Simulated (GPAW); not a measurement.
Consider Ca2NF (R-3m).

```
Ca F N
1.0
     1.77174    1.02292    5.82152
    -1.77174    1.02292    5.82152
     0.00000   -2.04583    5.82152
Ca F N
2 1 1
Cartesian
  0.0000 0.0000 12.8993
  0.0000 0.0000 4.5653
  0.0000 0.0000 8.7323
  0.0000 0.0000 0.0000
```

Absorber: atom 4, with 6 Ca at 2.40 Å (octahedral, site symmetry -3m). Method: GPAW, LDA, full core hole (charged cell), 16-atom cell with 7.1 Å between holes, 4×4×4 k points, dipole transitions, Gaussian full width 0.9 eV up to 4 eV, rising linearly to 3.5 eV at 25 eV.

Q: Predict the near-edge structure at the N K edge.

Main maxima up to 24 eV above the zero (height): 3.8 eV (2.40), 5.6 eV (2.49), 9.7 eV (1.18), 12.8 eV (0.90) and 22.3 eV (1.36). A K edge sees empty p states on the absorber. The total-energy difference plus the lowest empty eigenvalue puts the zero at 399.88 eV. One term is added: -7.76 eV, since the hole is spin-paired here and a spin-polarised one costs that much less in the free atom (computed apart). The photon energy is then 392.12 eV. The functional and the charged cell's background leave an error in such absolute values: in the free atom LDA prices this hole 3.5 eV below PBE (computed apart), and PBE is itself good to a few eV.

The N K spectrum (energy from the lowest empty level; intensity scaled to a mean of 1 over the first 20 eV; polarised curves are means over the symmetry-equivalent atoms):

| E (eV) | isotropic | ε ⊥ c | ε ∥ c |
| --- | --- | --- | --- |
| -2.0 | 0.00 | 0.00 | 0.00 |
| -1.0 | 0.00 | 0.00 | 0.00 |
| 0.0 | 0.01 | 0.01 | 0.01 |
| 1.0 | 0.28 | 0.26 | 0.30 |
| 2.0 | 1.08 | 0.67 | 1.90 |
| 3.0 | 2.03 | 1.71 | 2.68 |
| 4.0 | 2.32 | 2.62 | 1.73 |
| 5.0 | 2.06 | 2.02 | 2.13 |
| 6.0 | 2.13 | 2.43 | 1.53 |
| 7.0 | 0.82 | 0.74 | 0.98 |
| 8.0 | 0.71 | 0.53 | 1.08 |
| 9.0 | 1.00 | 0.97 | 1.07 |
| 10.0 | 1.14 | 1.29 | 0.86 |
| 11.0 | 0.84 | 1.03 | 0.44 |
| 12.0 | 0.83 | 1.04 | 0.42 |
| 13.0 | 0.90 | 0.97 | 0.75 |
| 14.0 | 0.72 | 0.63 | 0.89 |
| 15.0 | 0.54 | 0.44 | 0.75 |
| 16.0 | 0.49 | 0.40 | 0.66 |
| 17.0 | 0.45 | 0.40 | 0.54 |
| 18.0 | 0.50 | 0.50 | 0.51 |
| 19.0 | 0.67 | 0.67 | 0.68 |
| 20.0 | 0.92 | 0.85 | 1.08 |
| 21.0 | 1.20 | 1.02 | 1.55 |
| 22.0 | 1.35 | 1.19 | 1.67 |
| 23.0 | 1.31 | 1.30 | 1.31 |
| 24.0 | 1.09 | 1.21 | 0.86 |
| 25.0 | 0.80 | 0.92 | 0.56 |
| 26.0 | 0.59 | 0.66 | 0.44 |
| 27.0 | 0.55 | 0.58 | 0.47 |
| 28.0 | 0.63 | 0.65 | 0.60 |

The mesh is coarse (0.27 Å⁻¹ between points), so small maxima may be mesh ripples. Lifetime broadening is put in by hand, and intensities beyond about 20 eV depend on it and on the partial waves. The structure is a computed Materials Project entry and may be a hypothetical form.

Measured cost of the runs behind these results (GPAW, LDA, Ca2NF, cutoff 500 eV), all on 4 MPI ranks of Arm Neoverse V2, shared host:

| run | atoms | k-mesh | spectrum's k-mesh | empty bands | core hole | wall time |
| --- | --- | --- | --- | --- | --- | --- |
| SCF | 4 | 8×8×8 | – | – | – | 35 s |
| core-level spectrum | 16 | 3×3×3 | 4×4×4 | 153 | FCH | 4.8 min |

[Banner, clock and machine lines of the logs are left out without a mark of their own.]

[Logs are printed without paths, hosts, clocks, repeated set-up lines and the standing remarks that a program may print on its own settings, such as how far it seeks lower states.]

[Hosts, paths, dates, database ids (printed as entryN), source tags and the programs' standing remarks are cut or masked in the printed files.]

[Lists of maxima count a maximum above −3 eV only where it reaches 4 % of the highest in the window and stands out from its surroundings by 2 % of it (1.5 % where it reaches 55 %); shoulders and weaker maxima are passed over, and of the rest the first, up to two pre-edge ones and the few strongest are named.]
